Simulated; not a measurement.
**Vibrations at H_i in TiAl2O5 (Cmcm)**

Which modes are local to H_i in TiAl2O5 (Cmcm), and how do they shift with mass?

Main program and level: unnamed code; plane-wave PAW DFT, LDA; finite-displacement force constants among the atoms nearest to a defect, the others at rest.

### Step 1. Set-up

The cell holds 97 atoms: 12 Ti, 24 Al, 60 O and 1 H. Its edges and angles: a = 10.722 Å, b = 9.935 Å, c = 9.542 Å, α = 90.0°, β = 90.0°, γ = 111.1°. It derives from TiAl2O5 (space group Cmcm). Nearest the centre at fractional (0.471, 0.664, 0.439): O58 at 0.94 Å, Al54 at 1.01 Å, H97 at 1.54 Å, O57 at 1.95 Å, O61 at 2.11 Å, O47 at 2.21 Å, O64 at 2.23 Å, Al53 at 2.49 Å. The cell carries charge +1.

The cell's shortest repeat is 9.5 Å.

### Step 2. Vibrational modes, charge +1

Forces under small displacements give the force constants. A mode that lives on the defect needs only the atoms around it, at up to six displacements each.

The 6 atoms nearest to the defect's light atom are displaced in turn, the others stay at rest.

Contents of phon.qp1/input.yaml:

```yaml
crystal:
  lattice:
    - [-10.72172111, 0.0, 0.0]
    - [3.57390704, -9.27001454, 0.0]
    - [0.0, 0.0, 9.54202635]
  atoms:
    - { symbol: Ti, position: [0.10348833006, 0.31216033075, 0.24991613338] }
    - { symbol: Ti, position: [0.22995094428, 0.18748558548, 0.75053074468] }
[... 2 atom lines left out ...]
    - { symbol: Al, position: [0.1192073269, 0.35833766363, 0.55784573943] }
[... 3 atom lines left out ...]
    - { symbol: O, position: [0.27227918563, 0.31420575339, 0.5650204189] }
[... 3 atom lines left out ...]
    - { symbol: O, position: [0.24620899261, 0.23596654819, 0.25144387898] }
[... 1 atom line left out ...]
    - { symbol: O, position: [0.14968073129, 0.45481807332, 0.38320225559] }
[... 2 atom lines left out ...]
    - { symbol: Ti, position: [0.22859358392, 0.68492835351, 0.75192444527] }
[... 3 atom lines left out ...]
    - { symbol: Al, position: [0.20554093946, 0.64042408034, 0.44540481887] }
[... 2 atom lines left out ...]
    - { symbol: O, position: [0.27669568355, 0.80757708893, 0.56075002394] }
[... 3 atom lines left out ...]
    - { symbol: O, position: [0.24573382657, 0.73786002841, 0.25265442427] }
[... 2 atom lines left out ...]
    - { symbol: O, position: [0.18040740257, 0.54456654863, 0.61863726568] }
    - { symbol: Ti, position: [0.43913903258, 0.312325148, 0.24964156883] }
[... 3 atom lines left out ...]
    - { symbol: Al, position: [0.45451166266, 0.35975358016, 0.55779899333] }
[... 3 atom lines left out ...]
    - { symbol: O, position: [0.60605591094, 0.31562550537, 0.56909503503] }
[... 1 atom line left out ...]
    - { symbol: O, position: [0.48521409487, 0.45675086848, 0.11967116346] }
[... 3 atom lines left out ...]
    - { symbol: O, position: [0.48822633327, 0.45508973167, 0.38302568299] }
    - { symbol: O, position: [0.5185166231, 0.05416797568, 0.62033499509] }
    - { symbol: Ti, position: [0.43991460261, 0.81830268337, 0.24640432758] }
    - { symbol: Ti, position: [0.56221538129, 0.685599302, 0.75191816696] }
[... 1 atom line left out ...]
    - { symbol: Al, position: [0.54838964436, 0.64280817886, 0.05846530053] }
    - { symbol: Al, position: [0.45793831455, 0.87279412314, 0.57431333983] }
    - { symbol: Al, position: [0.55582777802, 0.64096000556, 0.44516135873] }
    - { symbol: O, position: [0.39684691571, 0.68914641765, 0.06830077105] }
[... 1 atom line left out ...]
    - { symbol: O, position: [0.59597770787, 0.80805910828, 0.56078799395] }
    - { symbol: O, position: [0.38276549998, 0.64694519399, 0.41228814552] }
    - { symbol: O, position: [0.48658975109, 0.95825120543, 0.1182723753] }
[... 1 atom line left out ...]
    - { symbol: O, position: [0.58065056104, 0.73798763243, 0.2526824525] }
    - { symbol: O, position: [0.42391931299, 0.77102113296, 0.75204601808] }
    - { symbol: O, position: [0.48221300163, 0.94549698522, 0.39008935017] }
    - { symbol: O, position: [0.5168096794, 0.54557877949, 0.61848202134] }
[... 16 atom lines left out ...]
    - { symbol: Ti, position: [0.77403632867, 0.81780921246, 0.24977381934] }
[... 3 atom lines left out ...]
    - { symbol: Al, position: [0.78656012132, 0.8611112512, 0.55759429693] }
[... 1 atom line left out ...]
    - { symbol: O, position: [0.7304471993, 0.68991641041, 0.06633454393] }
[... 2 atom lines left out ...]
    - { symbol: O, position: [0.73328134686, 0.69058841295, 0.43627112354] }
[... 3 atom lines left out ...]
    - { symbol: O, position: [0.7536303648, 0.76740018567, 0.74744844042] }
    - { symbol: O, position: [0.81839080761, 0.95660539359, 0.38368337241] }
[... 1 atom line left out ...]
    - { symbol: H, position: [0.34990195623, 0.54855810225, 0.37023659069] }
  host:
    repeats: [3, 2, 1]
    atoms:
      - { symbol: Ti, position: [0.31364065, 0.6272813, 0.25] }
      - { symbol: Ti, position: [0.68635935, 0.3727187, 0.75] }
      # ... 14 more atoms of the perfect host
total_charge: 1
basis:
  ecutwfc: 420
  xc_grid: 2
hamiltonian:
  xc: lda
kpoints:
  mp_grid: { grid: [1, 1, 1] }
scf:
  occupations: { method: fermi_dirac, width: 0.01 }
  max_iter: 80
output: {}
checkpoint:
  read: "../qp1.relax_smeared.run"
  write: "../phon.qp1.run"
  compress: false
  write_wavefunctions: false
  write_every: 100000
phonons:
  supercell: [1, 1, 1]
  displaced_sites: [14, 21, 46, 53, 57, 96]
```

Started as:

```
dft run input.yaml --threads 4 --pin off --max-ram 7536MiB --backend cpu --events-out ev --progress --plain --runs-dir out
```

Numbers of over 12 decimals in the logs are rounded to 6 here.

Log:

```text
[... repeated set-up lines and file paths are left out, and long positions are rounded to six places ...]
Engine: dft, x86_64-unknown-linux-gnu
Pseudopotentials: kind: paw
Pseudopotential: Ti, paw, valence charge 12, recommended cutoff 420 eV (normal), Ti.paw
Pseudopotential: Al, paw, valence charge 3, recommended cutoff 420 eV (normal), Al.paw
Pseudopotential: O, paw, valence charge 6, recommended cutoff 420 eV (normal), O.paw
Pseudopotential: H, paw, valence charge 1, recommended cutoff 420 eV (normal), H.paw
Functional definition: SPW92
  exchange = slater_x
  correlation = pw_c
Crystal: 97 atoms, lattice volume = 948.387 Å³
Basis set: ecut = 420 eV, 18519 PW (Γ), exchange–correlation on 144×144×128 points (8 copies of the dense FFT grid, shifted against one another)
Bands: 385, of which v1, the nominal top of the filled ones, is band 288 counted from 1 (287 counted from 0)
Symmetry: 1 space group operations
k-points: 1
Non-local potential: Ti, projectors of the file, l = 0: 3, l = 1: 2, l = 2: 3, l = 3: 1
Non-local potential: Al, projectors of the file, l = 0: 2, l = 1: 2, l = 2: 1
Non-local potential: O, projectors of the file, l = 0: 2, l = 1: 2, l = 2: 1
Non-local potential: H, projectors of the file, l = 0: 2, l = 1: 1
PAW form: soft (Blöchl's): semilocal exchange-correlation on the pseudo side does not see the compensation charge
PAW frozen core: Ti, regenerated for the run's functional, and the local potential with it (the file was generated under x = pbe(κ = 0.804, μ = 0.219515), c = pbe(β = 0.066725))
PAW frozen core: Al, regenerated for the run's functional, and the local potential with it (the file was generated under x = pbe(κ = 0.804, μ = 0.219515), c = pbe(β = 0.066725))
PAW frozen core: O, regenerated for the run's functional, and the local potential with it (the file was generated under x = pbe(κ = 0.804, μ = 0.219515), c = pbe(β = 0.066725))
PAW one-centre angular grid: Ti, 590 points (default); XC on 64 Gauss nodes
PAW one-centre angular grid: Al, 110 points (default); XC on 64 Gauss nodes
PAW one-centre angular grid: O, 110 points (default); XC on 64 Gauss nodes
PAW one-centre angular grid: H, 110 points (default); XC on 64 Gauss nodes
Initial density: read from a saved state, or passed on in memory by an earlier SCF of this step, an earlier step, the calling program or the single point that the run made first
Stability of the state it starts from, as read at its close in the unpolarized treatment: not read negative (Ritz values of 1 − χ₀K, real part plus size of imaginary part, from 1.2 to 1.6, by its mixing steps under no symmetry)
Initial wavefunctions: those read from a saved state, or passed on in memory by an earlier step or the calling program
Functional: x = slater, c = lda
iter 1 solved again at ethr=2.79e-12 eV; its pass at ethr=3.10e-3 eV (dr2=1.61e-8 eV) is discarded
SCF iter   1: F=—  HF=-75203.464750 eV  |F-HF|=—  |Δ(HF+E_count)|=         —  Δρ=1.31e-6  dr2=1.61e-8  ethr=2.79e-12  ⟨swp⟩=3.0  Hψ=1362  notcnv=0
preconditioner: auto → Resta (q_TF=auto, 2.511 Å⁻¹)  ε∞=5.1  [insulator: Δε(μ)=3.025 eV  Ē_g=12.981 eV  σ=0.010 eV  W_gap=1.00  n_scr=248 (ndim 8)  ℏωp=26.4 eV  f_vac=0.046  D(μ)=0.00/eV (n_scr^D=0)  ε∞_Penn≈5.1]
SCF iter   2: F=—  HF=-75203.464750 eV  |F-HF|=—  |Δ(HF+E_count)|=   1.95e-9  Δρ=6.14e-7  dr2=5.42e-9  ethr=2.79e-12  ⟨swp⟩=2.0  Hψ=658  notcnv=0
SCF iter   3: F=—  HF=-75203.464750 eV  |F-HF|=—  |Δ(HF+E_count)|=  3.49e-10  Δρ=3.86e-7  dr2=2.31e-9  ethr=1.00e-12  ⟨swp⟩=1.0  Hψ=385  notcnv=0
SCF iter   4: F=—  HF=-75203.464750 eV  |F-HF|=—  |Δ(HF+E_count)|=  5.82e-11  Δρ=3.22e-7  dr2=1.00e-9  ethr=1.00e-12  ⟨swp⟩=3.0  Hψ=674  notcnv=0
SCF iter   5: F=-75203.464750 eV  HF=-75203.464750 eV  |F-HF|=0.00e0  |Δ(HF+E_count)|=  2.04e-10  Δρ=6.32e-8  dr2=3.03e-11  ethr=1.00e-12  ⟨swp⟩=3.0  Hψ=1302  notcnv=0
SCF 1 converged in 5 iterations: F = -75203.464750 eV  dr2 = 3.03e-11
[...]
SCF 8 converged in 10 iterations: F = -75203.464668 eV  dr2 = 3.68e-12
[...]
SCF 9 converged in 5 iterations: F = -75203.464674 eV  dr2 = 2.26e-12
[...]
SCF 10 converged in 10 iterations: F = -75203.464679 eV  dr2 = 5.01e-12
[...]
SCF 11 converged in 5 iterations: F = -75203.464682 eV  dr2 = 2.25e-12
[...]
SCF 12 converged in 10 iterations: F = -75203.464701 eV  dr2 = 5.03e-12
[...]
SCF 13 converged in 5 iterations: F = -75203.464702 eV  dr2 = 2.16e-12
[...]
SCF 14 converged in 9 iterations: F = -75203.464740 eV  dr2 = 1.92e-12
[...]
SCF 33 converged in 5 iterations: F = -75203.464665 eV  dr2 = 2.73e-12
[...]
SCF 34 converged in 10 iterations: F = -75203.464675 eV  dr2 = 4.95e-12
[...]
SCF 35 converged in 5 iterations: F = -75203.464686 eV  dr2 = 2.21e-12
[...]
SCF 36 converged in 10 iterations: F = -75203.464701 eV  dr2 = 5.07e-12
[...]
SCF 37 converged in 5 iterations: F = -75203.464702 eV  dr2 = 2.01e-12
SCF converged after 5 iterations
Free energy (F): -75203.464750 eV
Harris-Foulkes:  -75203.464750 eV  (|F-HF|=0.00e0)
Internal energy: -75203.464750 eV  (E = F + TS)
E sigma→0 (E₀):  -75203.464750 eV
Fermi energy:    8.492271 eV
--- Per-component energies (eV) ---
  E_band       = -2710.027333
  E_kinetic    = 14556.459211
  E_local      = -36502.267617  (includes V_loc(G=0)·N_el)
  E_nonlocal   = 3313.273428
  E_hartree    = 14074.133600
  E_xc         = -6539.539742
  E_vxc        = -7869.092876  (∫ρ·V_xc dr)
  E_paw        = -31459.750637  (= ΣΔE_a)
  E_vpaw       = -4356.818765  (= ΣTr[D̂ρ^β])
  E_aug_tail   = 0.152405  (compensation charges beyond the density's cutoff)
  E_ewald      = -32656.989287
  E_core_change = 11.063890  (= ΣΔE_core)
  E_smearing   = -0.000000  (= −TS)
  E_closure    = 0.000000  (closes the sum)
  E_deformation_potential = 17.558980  (in the stress; not in F)
  Σ components = -75203.464750   (vs F -75203.464750, Δ=0.00e0)
--- Forces (eV/Å), atoms counted from 1 ---
  atom   1  Ti     0.00202336     0.00082248     0.00016755
  atom   2  Ti     0.00199964    -0.00052640     0.00030603
  [... 44 atoms left out ...]
  atom  47  O     -0.00254387    -0.00029065    -0.00058661
  [... 1 atom left out ...]
  atom  49  Ti     0.00139223     0.00018623    -0.00050054
  [... 3 atoms left out ...]
  atom  53  Al     0.00027300     0.00116872    -0.00078785
  atom  54  Al     0.00199657    -0.00210949    -0.00005852
  [... 2 atoms left out ...]
  atom  57  O     -0.00102231     0.00067361     0.00072960
  atom  58  O     -0.00092784    -0.00359955     0.00002939
  [... 2 atoms left out ...]
  atom  61  O     -0.00470946    -0.00027960    -0.00145340
  [... 2 atoms left out ...]
  atom  64  O     -0.00038874     0.00088614     0.00109245
  [... 25 atoms left out ...]
  atom  90  O     -0.00135043     0.00031339     0.00150925
  [... 6 atoms left out ...]
  atom  97  H     -0.00028803     0.00269952    -0.00032427
  max |Σ_I F_I| component: 6.93e-7 eV/Å
--- Band table (eV) ---
  k-point 0: bands = ["-48.6723", "-48.6205", "-48.6156", "-48.6021", [... 377 left out ...] "17.9726", "18.0701", "18.1304", "18.2292"]
--- Phonons: 36 displaced members + reference (amplitude 0.0025 Å, Σ member SCF iterations 270) ---
  symmetry images taken by strict's conditions (phonons.symmetry_images: auto; settled by no image being taken that strict refuses)
  force constants formed among 6 of 97 sites (O 14, Al 21, O 46, Al 53, O 57, H 96); the other 91 at rest. The modes move the named sites alone.
  the frequencies, the zero-point energy and the sums are of the block with the acoustic sum rule laid on its rows. Row sums over every site: 2.7e-4 eV/Å² at the most
  transpose residual: 5.4e-4 eV/Å²
  largest component of a force at the reference: 3.6e-3 eV/Å on a named site, 4.7e-3 eV/Å on a site at rest
  frequencies among the named sites at Γ of the cell (cm⁻¹): 249.22 257.08 310.83 359.72 379.20 381.03 401.54 429.23 442.14 520.82 523.50 562.84 607.56 710.90 766.32 780.06 949.67 3328.72
  unstable modes among the named sites: 0
  frequencies as built, with no sum rule (cm⁻¹): 249.22 257.08 310.82 359.72 379.20 381.03 401.54 429.24 442.14 520.82 523.50 562.84 607.56 710.89 766.32 780.06 949.68 3328.72
  zero-point energy: 0.741450 eV/cell   skipped modes (ω ≤ 0): 0
  not written: the harmonic force-constant file, the file of eigenvectors (these modes' are written with the force constants), the density of states and the dispersion, which are of every site
```

Elapsed: 2.3 min, on 4 threads of Intel Xeon 6975P-C (Granite Rapids), shared host; peak memory 1.5 GiB.

Frequencies (cm⁻¹): 249, 257, 311, 360, 379, 381, 402, 429, 442, 521, 524, 563, 608, 711, 766, 780, 950, 3329.

The highest modes, neighbours within 0.3 cm⁻¹ together, with the atoms that hold the largest share of the mass-weighted motion:

| mode (cm⁻¹) | modes | mostly on | share |
| --- | --- | --- | --- |
| 3329 | 1 | H97 | 0.95 |
| 950 | 1 | H97 | 0.87 |
| 780 | 1 | 2 O atoms | 0.90 |
| 766 | 1 | 3 O atoms | 0.87 |
| 711 | 1 | H97 | 0.76 |
| 608 | 1 | O58 | 0.68 |
| 563 | 1 | 2 Al atoms | 0.84 |
| 524 | 1 | O47 | 0.83 |
| 521 | 1 | O15 | 0.84 |
| 442 | 1 | 2 Al atoms | 0.83 |
| 429 | 1 | 2 Al atoms | 0.77 |
| 402 | 1 | 2 Al atoms | 0.75 |

Displacements in the mode at 3329 cm⁻¹, the longest set to 1:

| atom | x | y | z |
| --- | --- | --- | --- |
| H97 | 0.00 | 0.91 | -0.42 |
| O58 | 0.00 | -0.05 | 0.02 |

The same force constants with one atom's mass changed (harmonic; one of equivalent atoms and modes; a selection: the three modes with most weight on each atom were tried, and rows pass where the shift fits the atom's share). 0.113 u is the muon, whose zero-point motion makes the harmonic value poor.

| atom | mass (u) | new mass (u) | mode (cm⁻¹) | with the new mass (cm⁻¹) | old over new |
| --- | --- | --- | --- | --- | --- |
| H97 | 1.008 | 0.113 | 3329 | 9685 | 0.344 |
| H97 | 1.008 | 0.113 | 950 | 2706 | 0.351 |
| H97 | 1.008 | 2.014 | 3329 | 2419 | 1.376 |
| H97 | 1.008 | 2.014 | 950 | 701 | 1.355 |
| H97 | 1.008 | 2.014 | 711 | 583 | 1.219 |
| H97 | 1.008 | 3.016 | 3329 | 2028 | 1.641 |
| O58 | 15.999 | 17.999 | 608 | 585 | 1.039 |
| O15 | 15.999 | 17.999 | 521 | 496 | 1.049 |
| O58 | 15.999 | 17.999 | 379 | 367 | 1.034 |
| O58 | 15.999 | 17.999 | 311 | 298 | 1.044 |

### Step 3. What came out

| Item | Value |
| --- | --- |
| atoms displaced | 6 |
| highest modes | 3329, 950, 780, 766 cm⁻¹ |
| highest mode lies on | H97, share 0.95 |

**Reading.** The highest mode among the displaced atoms lies at 3329 cm⁻¹, with a share of 0.95 on H97. More than 3 % above the host's highest zone-centre mode (953 cm⁻¹, from a linear-response run of the host's unit cell, which may be at another functional or a lower cutoff, so it is good to some per cent) lie 3329 cm⁻¹ (H97). A mode above the host's spectrum can't spread into the crystal, and holding atoms can only lower the highest mode, so that one is local unless the host has higher modes off the zone centre. In the relaxed cell the nearest neighbours of H97 are O58 at 1.00 Å, O15 at 2.01 Å and O47 at 2.02 Å. Deuterium moves the 3329 cm⁻¹ mode to 2419 cm⁻¹, a ratio of 1.376 against √2 = 1.414 for a hydrogen on a fixed wall. These values are harmonic: anharmonicity lowers a free stretch of hydrogen by some per cent, and for hydrogen in a short hydrogen bond or a bridge it is much larger. Limits: harmonic modes at zero temperature, the far atoms held, one cell of 97 atoms sampled at the zone centre, and LDA's own bond lengths, which move frequencies by a few per cent.

[Logs are printed without paths, hosts, clocks, repeated set-up lines and the standing remarks that a program may print on its own settings, such as how far it seeks lower states.]

[Hosts, paths, dates, database ids (printed as entryN), source tags and the programs' standing remarks are cut or masked in the printed files.]

[For some hosts the program warned that the k-mesh of the response run may be too coarse for force constants and the static dielectric constant; such warnings are not shown here.]
